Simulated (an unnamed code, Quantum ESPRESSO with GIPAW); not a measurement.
# Solid-state NMR of CsBrF6 by GIPAW

Wanted: NMR shieldings and quadrupolar couplings for each site of CsBrF6.

Calculated with Quantum ESPRESSO with GIPAW 8.0dev (patched build); DFT, PBEsol, plane-wave PAW (pslibrary 1.0.0 recipes), scalar-relativistic, GIPAW; a patched development version of the program.

Report form: the programs' logs are mostly left out.

## Step 1: The starting structure

The structure is trigonal, space group R-3 (No. 148). The conventional cell has a = 7.799 Å, b = 7.799 Å, c = 7.963 Å, α = 90.00°, β = 90.00°, γ = 120.00°. Nearest to Cs lie 12 F at 3.07 to 3.26 Å. Nearest to Br lie 6 F at 1.89 Å. F has 1 Br at 1.89 Å and 2 Cs at 3.07 to 3.26 Å nearest. Farther neighbours and most contacts between anions are not listed.

The cell is an entry of the Crystallography Open Database; it need not be the form that is stable at ambient conditions.

This structure had its atoms relaxed beforehand (DFT, PBEsol, plane-wave PAW (pslibrary 1.0.0 recipes), Quantum ESPRESSO with GIPAW), starting from the database entry, since shieldings follow bond lengths closely.

## Step 2: Ground state

First the ground state. The response equations take the occupied wavefunctions as exact, so conv_thr is set much tighter than for an energy. No empty states are asked for: the response is solved without them. The mesh has a spacing of 0.31 Å⁻¹ at most. The PAW files were made with ld1.x from the pslibrary 1.0.0 recipes, with GIPAW reconstruction switched on (the recipe of F and Cs slightly mended, as the packaged one fails to give a sound file).

scf.in reads:

```
&control
  calculation = 'scf'
  prefix = 'x'
  outdir = './tmp/'
  pseudo_dir = './'
/
&system
  ibrav = 0
  nat = 8
  ntyp = 3
  ecutwfc = 65
  ecutrho = 390
  nbnd = 34
/
&electrons
  conv_thr = 1.0d-10
  mixing_beta = 0.7
  electron_maxstep = 100
/
ATOMIC_SPECIES
  Cs 132.905 Cs.pbesol-spnd-kjpaw_psl.1.0.0-gipaw.UPF
  Br 79.904 Br.pbesol-dn-kjpaw_psl.1.0.0-gipaw.UPF
  F 18.998 F.pbesol-n-kjpaw_psl.1.0.0-gipaw.UPF
CELL_PARAMETERS angstrom
  3.89967227 2.25147684 2.65423006
  -3.89967227 2.25147684 2.65423006
  0.00000000 -4.50295367 2.65423006
ATOMIC_POSITIONS crystal
  Cs 0.50000000 0.50000000 0.50000000
  Br -0.00000000 -0.00000000 -0.00000000
  F 0.19463385 0.30093709 0.92115433
  F 0.30093709 0.92115433 0.19463385
  F 0.92115433 0.19463385 0.30093709
  F 0.80536615 0.69906291 0.07884567
  F 0.69906291 0.07884567 0.80536615
  F 0.07884567 0.80536615 0.69906291
K_POINTS automatic
  4 4 4 0 0 0
```

The run is started by

```
mpirun -np 4 pw.x -nk 4 -in scf.in > scf.out
```

It converged in 11 cycles to an estimated accuracy of 6e-11 Ry, on 14 irreducible k-points.

## Step 3: GIPAW: job nmr

The job finds the current that a weak uniform field induces (applied as a long wave, q_gipaw) and the field that this current makes at each nucleus. On atoms with p or d valence electrons much of the paramagnetic part arises close to the nucleus, where the PAW partial waves rebuild the true states. pawproj makes the reconstruction use the PAW data sets' own projectors.

nmr.in reads:

```
&inputgipaw
  job = 'nmr'
  prefix = 'x'
  tmp_dir = './tmp/'
  restart_mode = 'from_scratch'
  verbosity = 'low'
  q_gipaw = 0.01
  spline_ps = .true.
  conv_threshold = 1.0d-11
  use_nmr_macroscopic_shape = .false.
  pawproj(1) = .true.
  pawproj(2) = .true.
  pawproj(3) = .true.
/
```

The run is started by

```
mpirun -np 4 gipaw.x -in nmr.in > nmr.out
```

The f-sum rule is met to 0.0062 of 56.5 (0.01 %). Converged shieldings require that this miss be small, but a small miss does not prove them. gipaw.x warns that with these symmetry operations the susceptibility and the shape term are unreliable; the other terms are not touched. This build smooths some augmentation functions of the files as it reads them, which, it says, moves results; by how much was not measured here.

From the symmetric part of each tensor, with principal values σ11 ≤ σ22 ≤ σ33: σ_iso is their mean, the span is σ33 − σ11 and the skew 3(σ_iso − σ22)/span. (gipaw.x prints an anisotropy in another convention.)

```csv
site,atom no.,atoms in cell,σ_iso (ppm),span (ppm),skew
Cs,1,1,5628,30,1.00
Br,2,1,-302,31,-1.00
F,3,6,-24.8,359.9,0.92
```

The macroscopic shape term is switched off. For a spherical sample the valence susceptibility of this run would add about 7 ppm to every site, a rough estimate, since the susceptibility converges slowly and lacks part of the PAW terms, above all in hexagonal and trigonal cells. Differences within the crystal don't depend on it, but shieldings of different compounds can't be compared to better than a few ppm without it.

An axis of order three or more runs through Cs and Br, so two principal values coincide and the skew is ±1. In this run the largest span is that of F (site symmetry 1), with principal values -149.8, -134.6 and 210.1 ppm. On F the most shielded direction lies along its short bond to Br: a field along the bond can't mix the bonding orbital with those across it, so the paramagnetic term is smallest there.

## Step 4: Electric field gradients

133Cs and 81Br have a quadrupole moment, which couples to the field gradient and broadens the lines. The gradient is a property of the ground-state density and needs no response; it is taken from a second code that counts the whole PAW charge. C_Q = eQV_zz/h, with Q = -0.00343 barn for 133Cs, 0.2579 barn for 81Br.

This step: DFT, PBEsol, plane-wave PAW, default files (PAW set soft_2), scalar-relativistic, field gradients (unnamed code), on the same atoms.

input.yaml reads:

```yaml
crystal:
  lattice:
    - [3.8996722729, 2.2514768365, 2.6542300613]
    - [-3.8996722729, 2.2514768365, 2.6542300613]
    - [0.0, -4.502953673, 2.6542300613]
  atoms:
    - { symbol: Cs, position: [0.5, 0.5, 0.5] }
    - { symbol: Br, position: [0.0, 0.0, 0.0] }
    - { symbol: F, position: [0.1946338465, 0.300937093, 0.9211543314] }
    - { symbol: F, position: [0.300937093, 0.9211543314, 0.1946338465] }
    - { symbol: F, position: [0.9211543314, 0.1946338465, 0.300937093] }
    - { symbol: F, position: [0.8053661535, 0.699062907, 0.0788456686] }
    - { symbol: F, position: [0.699062907, 0.0788456686, 0.8053661535] }
    - { symbol: F, position: [0.0788456686, 0.8053661535, 0.699062907] }
kpoints:
  mp_grid: { grid: [4, 4, 4] }
scf:
  occupations: { method: fixed }
hamiltonian:
  xc: pbesol
  pseudopotentials: { kind: paw, frozen_core: stored }
output:
  forces: false
  stress: false
  efg: { quadrupole_moments_barn: { Cs: -0.00343, Br: 0.2579 } }
```

The run is started by

```
dft run input.yaml --threads 4 --pin off --max-ram 8192MiB --backend cpu --events-out ev --progress --plain --runs-dir out
```

Elapsed: 1.1 s, on 4 threads; peak memory 0.44 GiB.

Among nuclei of half-integer spin the second-order effect is largest for 81Br on Br (spin 3/2, C_Q 2.17 MHz): at 9.4 T it moves the centre of gravity of the MAS line by -10 ppm from δ_iso, and by a quarter of that at twice the field, by δ_Q = −(3/40)(C_Q/ν0)²(1 + η²/3)[I(I+1) − 3/4]/[I²(2I−1)²] × 10⁶ ppm with ν0 = 108.5 MHz.

## Step 5: NMR parameters by site

Covalently bonded atoms count as neighbours within 1.18 times the sum of their radii. Otherwise a cation's neighbours lie within 1.2 times its shortest bond (1.3 for large cations, each anion's radius taken off where they differ), and an anion's are the cations that count it.

```csv
site,atom no.,atoms in cell,surroundings,bonds (Å),σ_iso (ppm),C_Q (MHz),η_Q
Cs,1,1,CsF12,3.07 to 3.26,5628,-0.16,0.00
Br,2,1,BrF6,1.886,-302,2.17,0.00
F,3,6,bound to BrCs2,1.89 to 3.26,-24.8,-,-
```

Simulated spectrum: 19F MAS at 62.5 kHz, 16.4 T (657.3 MHz), lines broadened by 2 ppm; the axis counts ppm from the isotropic position of F, as −Δσ; rigid lattice, with dipolar and J couplings left out. Its lines over 1.5 % of the strongest:

```csv
offset (ppm),area
190.2,0.09
95.1,0.73
0.0,1.00
-95.1,0.33
-190.2,0.23
-285.3,0.04
```

Spinning sidebands lie 95.1 ppm apart.

Simulated spectrum: 81Br fast MAS, 7.05 T (81.3 MHz), central transition to second order, lines broadened by 3 ppm; the axis counts ppm from the isotropic position of Br, as −Δσ; rigid lattice, with dipolar and J couplings and satellite transitions left out.

offset (ppm), intensity and a bar:
```
      7.2       0.00 
      5.1       0.00 
      3.1       0.01 
      1.1       0.01 
     -0.8       0.02 #
     -2.8       0.04 #
     -4.8       0.29 #########
     -6.7       0.93 ############################
     -7.3       1.00 ##############################
     -8.7       0.84 #########################
    -10.8       0.62 ###################
    -12.6       0.54 ################
    -14.7       0.50 ###############
    -16.7       0.47 ##############
    -18.7       0.47 ##############
    -20.6       0.48 ##############
    -22.6       0.51 ###############
    -24.6       0.61 ##################
    -26.5       0.79 ########################
    -26.8       0.80 ########################
    -28.5       0.52 ################
    -30.6       0.15 ####
    -32.4       0.10 ###
    -34.4       0.08 ###
    -36.5       0.08 ##
    -38.5       0.07 ##
    -40.4       0.07 ##
    -42.4       0.06 ##
    -44.4       0.03 #
    -46.3       0.01 
    -48.3       0.00 
    -50.3       0.00 
    -52.2       0.00 
    -54.2       0.00 
    -56.3       0.00 
    -58.1       0.00
```

Most prominent maxima (ppm: height): -7.3: 1.00, -26.8: 0.80.

## Step 6: Results

```yaml
19f_shielding_without_shape_term: -24.8 ppm
133cs_shielding_without_shape_term: 5628 ppm
133cs_size_of_c_q: 0.16 MHz
81br_shielding_without_shape_term: -302 ppm
81br_size_of_c_q: 2.17 MHz
```

19F has one site (bound to BrCs2), with isotropic shielding -24.8 ppm (shape term left out). A shift needs a reference, δ = σ_ref − σ, fixed on measured compounds; for 19F of this kind at this level too few were at hand, or they scattered too widely about a line, so none is given. No sound run at another cutoff or mesh is at hand, so convergence rests on the f-sum rule and on experience with these files. Spin-orbit coupling is missing, which matters for Cs; it can also move field gradients at such atoms, by some per cent and up to a factor of two. The scalar-relativistic files are used with non-relativistic response operators, which weighs most on the heavy atoms' own shieldings. This build of gipaw.x prints that it is not audited and that its numbers are no references by themselves. It also reports spline_ps as false although the input sets it; why was not traced. The field gradients use PAW files made for PBE. Without spin-orbit coupling, gradients at and beside the heavy atoms are unsure.

[Logs are printed without paths, hosts, clocks, repeated set-up lines and the standing remarks that a program may print on its own settings, such as how far it seeks lower states.]

[Hosts, paths, dates, database ids (printed as entryN), source tags and the programs' standing remarks are cut or masked in the printed files.]

[Where no reference line passes its bar on scatter, no shift is given, so a measured shift of this compound may stand uncompared.]
